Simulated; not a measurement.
# Trilayer T-MgI2: surface electronic structure, part 3 of 3

How far below the vacuum do the levels of trilayer T-MgI2 lie, and where along the normal do they sit?

DFT, PBEsol, plane-wave PAW, default files, scalar-relativistic (the session's first sound run).

So far, ionisation potential, upper face (eV): step 3 (relaxing the atoms) 6.32.

## Step 4: Bands by layer (continued)

Window up to 6.8 eV. Shell moments, by row:

```tsv
element	shell	occupied states an atom	centre of occupied part (eV)	rms width of occupied part (eV)	centre up to the window's top (eV)	rms width up to the window's top (eV)
I	5s	1.959	-11.21	1.425	-10.94	2.512
I	5p	5.606	-1.639	1.176	-1.324	1.8
Mg	3s	0.6364	-5.198	3.689	1.014	5.168
Mg	3p*	0.2333	-1.878	1.747	5.619	1.73
```

Shapes are the site's partial DOS without matrix elements, which overweights lines from ligand s bands. Emission peaks, by row:

```tsv
line	energy (eV)	height (%)
Mg L2,3	-11.79	26.08
Mg L2,3	-3.394	100
```

Recipe: projected DOS times atomic cross section and asymmetry factor (unpolarised light, 90° from the beam), occupied states only, Fermi edge at 300 K, a Lorentzian width of 0.2 eV growing by 0.03 eV per eV of binding energy, and a resolution of 0.6 eV. Each atom is damped by exp[−depth/(λ cos θ)], θ = 30° from the normal, λ from the universal curve. Curves are cut 10 eV under the photon energy, above any shell that the free atom's threshold puts out of reach, or at the lower edge of the window: 10.3 eV at 21.2 eV, 14 eV at 150 eV, 14 eV at 400 eV, 14 eV at 1486.7 eV and 14 eV at 9251.7 eV. A star in tables and legends marks shells that hold the states left over by the projection (1.5 % of the filled ones), a stand-in for orbitals that the files don't project on. Matrix elements of the solid and inelastic losses aren't modelled, nor non-dipole terms, which matter above 3 keV.

Share of each shell in the spectrum's area (%), by photon energy:

```tsv
shell	21.2 eV	150 eV	400 eV	1486.7 eV	9251.7 eV
I 5s	0.0	45.2	34.6	31.3	47.3
I 5p	99.7	50.6	63.2	67.7	52.3
Mg 3s	0.3	3.7	2.0	1.0	0.4
```

Regions along c: top from 21.8 to 28.3 Å, middle from 13.6 to 18.6 Å.

States with weight above 0.08 nearest the zero at K of the zone, within the window kept, -3.8 to 7.1 eV (levels that the program groups as degenerate share a row):

```tsv
E (eV)	weight, total	weight, top	weight, middle
-3.25	1.00	0.21	0.37
-2.93	2.00	0.19	0.99
-2.71	2.00	0.54	0.08
-2.48	2.00	0.49	0.71
-2.30	1.00	0.16	0.47
-2.09	1.00	0.27	0.01
-1.93	1.00	0.13	0.44
-1.25	2.00	0.39	0.68
-0.86	2.00	0.59	0.07
-0.52	2.00	0.28	0.79
```

States with weight above 0.08 nearest the zero at Γ of the zone, within the window kept, -3.8 to 7.1 eV (levels that the program groups as degenerate share a row):

```tsv
E (eV)	weight, total	weight, top	weight, middle
-2.81	1.00	0.24	0.33
-1.33	1.00	0.21	0.27
-0.65	1.00	0.29	0.06
-0.52	2.00	0.12	1.19
-0.45	2.00	0.43	0.11
-0.38	2.00	0.43	0.63
-0.19	2.00	0.41	0.98
-0.12	2.00	0.58	0.06
-0.08	2.00	0.29	0.78
0.00	1.00	0.14	0.37
```

States with weight above 0.08 nearest the zero at M of the zone, within the window kept, -3.8 to 7.1 eV (levels that the program groups as degenerate share a row):

```tsv
E (eV)	weight, total	weight, top	weight, middle
-1.49	1.00	0.08	0.57
-1.37	1.00	0.26	0.03
-1.26	1.00	0.22	0.35
-1.20	1.00	0.25	0.28
-0.91	1.00	0.20	0.22
-0.75	1.00	0.25	0.12
-0.74	1.00	0.15	0.43
-0.73	1.00	0.19	0.45
-0.57	1.00	0.27	0.02
-0.45	1.00	0.12	0.45
```

The largest force component on a free atom is 0.072 eV/Å. The relaxation held a dispersion term that this run leaves out, so the two needn't agree; the term doesn't enter the levels.

## Step 5: With spin–orbit coupling

This step: DFT, PBEsol, plane-wave PAW, default files, with spin-orbit coupling.

Spin–orbit coupling splits and shifts levels of heavy atoms, so the bands are solved again with spinors.

Input file input.yaml:

```yaml
crystal:
  lattice:
    - [4.1400000002, 0.0, 0.0]
    - [-2.0700000001, 3.5853451718, 0.0]
    - [0.0, 0.0, 32.2]
  atoms:
    - { symbol: I, position: [0.3333333333, 0.6666666667, 0.7536865511] }
    - { symbol: Mg, position: [0.0, 0.0, 0.7024271713] }
    - { symbol: I, position: [0.6666666667, 0.3333333333, 0.6512883622] }
    - { symbol: I, position: [0.3333333333, 0.6666666667, 0.5510101479] }
    - { symbol: Mg, position: [0.0, 0.0, 0.5] }
    - { symbol: I, position: [0.6666666667, 0.3333333333, 0.4489898521] }
    - { symbol: I, position: [0.3333333333, 0.6666666667, 0.3487116378] }
    - { symbol: Mg, position: [0.0, 0.0, 0.2975728287] }
    - { symbol: I, position: [0.6666666667, 0.3333333333, 0.2463134489] }
kpoints:
  mp_grid: { grid: [6, 6, 1] }
  band_path:
    path:
      - [0.3333333333333, 0.3333333333333, 0.0]
      - [0.0, 0.0, 0.0]
      - [0.5, 0.0, 0.0]
      - [0.3333333333333, 0.3333333333333, 0.0]
    npoints: 20
scf:
  occupations: { method: fermi_dirac, width: 0.02 }
  n_extra_bands: 32
hamiltonian:
  xc: pbesol
  pseudopotentials: { kind: paw_fr }
output:
  forces: true
  write_potential: true
  volumetric_format: []
  fatbands: true
magnetization:
  noncollinear: true
  spin_orbit: true
```

On the command line:

```
dft run input.yaml --threads 4 --pin off --max-ram 12288MiB --backend cpu --events-out ev --progress --plain --runs-dir out
```

Numbers of over 12 decimals in the logs are rounded to 6 here.

The program printed:

```text
[...]
non-collinear run that drives no moment, with spin-orbit: no starting moment large enough to seed its density (crystal.atoms[].spin), no starting occupations that ask for one, no magnetisation constraint and no magnetic field, so the semilocal B_xc is pinned to zero
Crystal: 9 atoms, lattice volume = 477.955 Å³
Basis set: ecut = 420 eV, 9179 PW (Γ), exchange–correlation on 60×60×432 points (8 copies of the dense FFT grid, shifted against one another)
Bands: 164, of which v1, the nominal top of the filled ones, is band 132 counted from 1 (131 counted from 0)
Symmetry: 12 space group operations + 12 with time reversal
[...]
k-points: 7 of 36
Projection manifold: j_resolved (fully-relativistic pseudo-atomic orbitals)
[...]
SCF iter   1: F=—  HF=-50357.766455 eV  |F-HF|=—  |Δ(HF+E_count)|=         —  Δρ=1.30e-2  dr2=1.45e0  dr2_m=0.00e0 (ungated)  ethr=1.15e-3  |M|=0.00e0 ∫|m|=0.00e0 μB  |m|>n=0.0e0 m-floor=0.0e0 τ_xc=0.0e0  β_m=0.30  ⟨swp⟩=3.9  Hψ=4299  notcnv=0
[...]
spin=Noncollinear: Resta preconditioning applied to the charge; magnetization (m_x, m_y, m_z) channels mix plain (no charge-response kernel on spin).
SCF iter   2: F=—  HF=-50357.503407 eV  |F-HF|=—  |Δ(HF+E_count)|=   2.63e-1  Δρ=9.31e-3  dr2=6.79e-1  dr2_m=0.00e0 (ungated)  ethr=1.10e-3  |M|=0.00e0 ∫|m|=0.00e0 μB  |m|>n=0.0e0 m-floor=0.0e0 τ_xc=0.0e0  β_m=0.63  ⟨swp⟩=3.6  Hψ=723  notcnv=0  defer=2
[...]
SCF iter   9: F=-50357.319997 eV  HF=-50357.319997 eV  |F-HF|=3.41e-9  |Δ(HF+E_count)|=   3.11e-8  Δρ=8.80e-7  dr2=6.69e-9  dr2_m=0.00e0 (ungated)  ethr=7.58e-11  |M|=0.00e0 ∫|m|=0.00e0 μB  |m|>n=0.0e0 m-floor=0.0e0 τ_xc=0.0e0  ⟨swp⟩=17.9  Hψ=4289  notcnv=0
SCF 1 converged in 9 iterations: F = -50357.319997 eV  dr2 = 6.69e-9
[...]
SCF converged after 9 iterations
Magnetization: |M| = 0.0000 μB,  M = (+0.0000, +0.0000, +0.0000) μB
Absolute magnetization: 0.0000 μB (∫|m|)
  site 0: m = (+0.0000, +0.0000, +0.0000) μB, |m| = 0.0000 μB  (R = 1.20 Å)
  site 1: m = (+0.0000, +0.0000, +0.0000) μB, |m| = 0.0000 μB  (R = 1.20 Å)
  site 2: m = (+0.0000, +0.0000, +0.0000) μB, |m| = 0.0000 μB  (R = 1.20 Å)
  site 3: m = (+0.0000, +0.0000, +0.0000) μB, |m| = 0.0000 μB  (R = 1.20 Å)
  site 4: m = (+0.0000, +0.0000, +0.0000) μB, |m| = 0.0000 μB  (R = 1.20 Å)
  site 5: m = (+0.0000, +0.0000, +0.0000) μB, |m| = 0.0000 μB  (R = 1.20 Å)
  site 6: m = (+0.0000, +0.0000, +0.0000) μB, |m| = 0.0000 μB  (R = 1.20 Å)
  site 7: m = (+0.0000, +0.0000, +0.0000) μB, |m| = 0.0000 μB  (R = 1.20 Å)
  site 8: m = (+0.0000, +0.0000, +0.0000) μB, |m| = 0.0000 μB  (R = 1.20 Å)
Free energy (F): -50357.319997 eV
[...]
Internal energy: -50357.319997 eV  (E = F + TS)
E sigma→0 (E₀):  -50357.319997 eV
Fermi energy:    2.770511 eV
[...]
--- Forces (eV/Å), atoms counted from 1 ---
  atom   1  I      0.00000000     0.00000000     0.08303277
  atom   2  Mg     0.00000000    -0.00000000     0.03131806
  atom   3  I      0.00000000    -0.00000000     0.02194550
  atom   4  I      0.00000000     0.00000000     0.00280108
  atom   5  Mg     0.00000000     0.00000000     0.00000000
  atom   6  I      0.00000000    -0.00000000    -0.00280108
  atom   7  I      0.00000000     0.00000000    -0.02194550
  atom   8  Mg     0.00000000     0.00000000    -0.03131806
  atom   9  I      0.00000000    -0.00000000    -0.08303277
  max |Σ_I F_I| component: 2.89e-18 eV/Å
--- Band table (eV; the first three rows and the last of 7) ---
  k-point 0: bands = [... 128 lower, 1.1403, 1.1403, 1.1868, 1.1868, 4.6471, 4.6471, 4.9923, 4.9923, ... 28 higher]
  k-point 1: bands = [... 128 lower, 0.8982, 0.8982, 1.1240, 1.1240, 5.4120, 5.4120, 5.5151, 5.5151, ... 28 higher]
  k-point 2: bands = [... 128 lower, 0.6783, 0.6783, 0.7882, 0.7882, 4.6472, 4.6472, 4.8428, 4.8428, ... 28 higher]
  k-point 6: bands = [... 128 lower, 0.2547, 0.2547, 0.4667, 0.4667, 4.7759, 4.7759, 5.2031, 5.2031, ... 28 higher]
```

It took 6 min on 4 threads of Intel Xeon Platinum 8488C (Sapphire Rapids), shared host; peak memory 6.6 GiB.

Numbers from this step:

* free energy: -50357.3200 eV
* Fermi energy: 2.771 eV
* gap on the k-mesh: 3.193 eV
* gap on the path: 3.169 eV
* least direct gap on the path: 3.460 eV
* valence top on path: 0.0129 eV
* ionisation potential, upper face: 5.982 eV
* upper vacuum level less the lowest empty level (Kohn–Sham affinity): 2.789 eV
* ionisation potential, lower face: 5.982 eV

Electronic bands along the path, in eV, zero at the valence-band maximum; v1 is the highest filled band, c1 the lowest empty one:

```tsv
point	v4	v3	v2	v1
K	-0.93	-0.93	-0.72	-0.72
halfway	-0.49	-0.49	-0.38	-0.38
Γ	-0.05	-0.05	0.00	0.00
halfway	-0.39	-0.39	-0.21	-0.21
M	-0.66	-0.66	-0.62	-0.62
halfway	-0.84	-0.84	-0.72	-0.72
K	-0.93	-0.93	-0.72	-0.72
```

The two runs compared:

```tsv
quantity	this run	base run	difference
ionisation potential, upper face (eV)	5.9818	6.2782	-0.296
upper vacuum level less the lowest empty level (Kohn–Sham affinity) (eV)	2.7886	2.8112	-0.0226
gap on the path (eV)	3.169	3.4670	-0.298
gap on the k-mesh (eV)	3.1932	3.5217	-0.329
```

One result that differs is the gap on the k-mesh, 3.19 eV against 3.52 eV.

## Step 6: Other settings

This step: DFT, PBEsol, plane-wave PAW, default files, scalar-relativistic; changed: scf.convergence.dr2_threshold = 1e-05, kpoints.mp_grid.grid = [5, 5, 1].

Other settings are tried.

Changes to input.yaml since step 5:

```diff
@@ -16,16 +16,10 @@
 kpoints:
-  mp_grid: { grid: [6, 6, 1] }
-  band_path:
-    path:
-      - [0.3333333333333, 0.3333333333333, 0.0]
-      - [0.0, 0.0, 0.0]
-      - [0.5, 0.0, 0.0]
-      - [0.3333333333333, 0.3333333333333, 0.0]
-    npoints: 20
+  mp_grid: { grid: [5, 5, 1] }
 scf:
   occupations: { method: fermi_dirac, width: 0.02 }
-  n_extra_bands: 32
+  n_extra_bands: 16
+  convergence: { dr2_threshold: 1.0e-05 }
 hamiltonian:
   xc: pbesol
-  pseudopotentials: { kind: paw_fr }
+  pseudopotentials: { kind: paw }
 output:
@@ -34,5 +28,6 @@
   volumetric_format: []
-  fatbands: true
-magnetization:
-  noncollinear: true
-  spin_orbit: true
+  dos:
+    projected: true
+    de: 0.05
+    e_range: [-30, 12]
+    method: { smearing: { sigma: 0.12, scheme: gaussian } }
```

The program printed:

```text
Warning: scf.convergence.dr2_threshold = 1e-5 eV is looser than this run's default, which is 1e-7 eV or tighter. The error in the forces grows as the threshold's square root, so leave the key out unless less accurate forces are enough
[...]
Crystal: 9 atoms, lattice volume = 477.955 Å³
Basis set: ecut = 420 eV, 9179 PW (Γ), exchange–correlation on 60×60×432 points (8 copies of the dense FFT grid, shifted against one another)
Bands: 82, of which v1, the nominal top of the filled ones, is band 66 counted from 1 (65 counted from 0)
Symmetry: 12 space group operations
[...]
k-points: 5 of 25
[...]
SCF iter   1: F=—  HF=-50339.393016 eV  |F-HF|=—  |Δ(HF+E_count)|=         —  Δρ=1.69e-3  dr2=1.80e-2  ethr=1.77e-3  ⟨swp⟩=12.0  Hψ=2132  notcnv=0  defer=10
[...]
SCF iter   8: F=-50339.390960 eV  HF=-50339.390960 eV  |F-HF|=3.92e-7  |Δ(HF+E_count)|=   1.52e-7  Δρ=3.81e-6  dr2=4.19e-7  ethr=4.78e-11  ⟨swp⟩=10.4  Hψ=2747  notcnv=0
SCF 1 converged in 8 iterations: F = -50339.390960 eV  dr2 = 4.19e-7
[...]
WARN: The output density's exchange-correlation potential varies sharply where the density is thin. Do not read a vacuum level from v_tot or v_xc, or from such a field of the output density. On a cell that repeats whose density bears no net charge and no dipole along the vacuum's axis use v_es (v_loc + v_h of the components); under efield.dipole_correction with no amplitude use v_es + v_field, which holds any externa [...]
SCF converged after 8 iterations
[...]
Free energy (F): -50339.390960 eV
[...]
Internal energy: -50339.390960 eV  (E = F + TS)
E sigma→0 (E₀):  -50339.390960 eV
Fermi energy:    2.627976 eV
[...]
--- Forces (eV/Å), atoms counted from 1 ---
  atom   1  I      0.00000000     0.00000000     0.07022839
  atom   2  Mg     0.00000000    -0.00000000     0.03124779
  atom   3  I      0.00000000    -0.00000000     0.03406257
  atom   4  I      0.00000000     0.00000000    -0.00901103
  atom   5  Mg     0.00000000     0.00000000     0.00000000
  atom   6  I     -0.00000000    -0.00000000     0.00901103
  atom   7  I     -0.00000000     0.00000000    -0.03406257
  atom   8  Mg     0.00000000     0.00000000    -0.03124779
  atom   9  I      0.00000000    -0.00000000    -0.07022839
  max |Σ_I F_I| component: 1.39e-17 eV/Å
--- Band table (eV; the first three rows and the last of 5) ---
  k-point 0: bands = [... 62 lower, 0.7368, 0.7769, 0.7769, 0.8534, 4.6381, 4.9823, 5.3948, 5.4799, ... 12 higher]
  k-point 1: bands = [... 62 lower, 0.4859, 0.6095, 0.6932, 0.7780, 5.2958, 5.4749, 5.6176, 6.2016, ... 12 higher]
  k-point 2: bands = [... 62 lower, 0.1754, 0.2316, 0.3299, 0.4470, 4.4349, 4.5814, 4.6525, 5.7858, ... 12 higher]
  k-point 4: bands = [... 62 lower, -0.0376, 0.0620, 0.2884, 0.3537, 4.8722, 5.0932, 5.2922, 6.6733, ... 12 higher]
```

The job ended after 4 s (4 threads; peak memory 1.3 GiB).

Residual by cycle:

cycle, log10 residual and a bar from the least value:
```
        1       -1.7 ##############################
        2       -2.3 ###########################
        3       -3.2 ######################
        4       -4.2 ################
        5       -5.4 ##########
        6       -6.2 #####
        7       -7.2 
        8       -6.4 #####
```

The run finished with changed settings (scf.convergence.dr2_threshold = 1e-05 and kpoints.mp_grid.grid = [5, 5, 1]); it serves as a test.

The two runs compared:

```tsv
quantity	this run	sound run	difference
free energy (eV)	-50339.39	-50339.40	0.0123
energy at zero smearing (eV)	-50339.39	-50339.40	0.0123
Fermi energy (eV)	2.6280	2.6073	0.0206
gap on the k-mesh (eV)	3.5815	3.5217	0.0598
share of occupied states in no projected shell (of the occupied states in the window)	0.0145	0.0146	-1.0e-4
ionisation potential, upper face (eV)	6.3188	6.2782	0.0406
upper vacuum level less the lowest empty level (Kohn–Sham affinity) (eV)	2.7373	2.8112	-0.0739
ionisation potential, lower face (eV)	6.3188	6.2782	0.0406
```

The two runs differ clearly in the upper vacuum level less the lowest empty level (Kohn–Sham affinity): 2.74 eV against 2.81 eV.

## Step 7: What came out

* ionisation potential: 6.28 eV
* electron affinity (Kohn–Sham): 2.81 eV

What this shows: The valence top of trilayer T-MgI2 lies 6.28 eV below the vacuum and the lowest empty level 2.81 eV without spin–orbit coupling (5.98 and 2.79 eV with it). The gap on the path is indirect, from a point between K and Γ to a point between Γ and M. At 21.2 eV the valence spectrum has its highest listed peaks within 9.85 eV at 0.7 eV (I 5p) and 3.0 eV (I 5p). At 1486.7 eV the valence spectrum has its highest listed peaks within 13 eV at 0.7 eV (I 5p), 3.0 eV (I 5p) and 11.4 eV (I 5s). The shell named is the one with most of the intensity, cross sections included, not always the one with most states there. In the main run, from 1486.7 eV towards hard X-rays the I 5s share grows by 16 points, as its cross section falls more slowly with photon energy than those of the shells it gains on. With spin-orbit coupling on, the ionisation potential moves from 6.28 to 5.98 eV. The in-plane lattice is the parent's, not this functional's own, and band edges are sensitive to such strain. Where the k-mesh misses a band edge that the path finds, ionisation potential and affinity are moved to the path's edges (step: bands). The affinity uses the Kohn–Sham gap, which is too small, so the true affinity is lower and the true ionisation potential usually higher.

[Logs are printed without paths, hosts, clocks, repeated set-up lines and the standing remarks that a program may print on its own settings, such as how far it seeks lower states.]

[Hosts, paths, dates, database ids (printed as entryN), source tags and the programs' standing remarks are cut or masked in the printed files.]

[Maps of the electrostatic potential energy from the program leave out the sawtooth potential of an applied field or a dipole correction, so their vacuum need not be flat; work functions include it.]
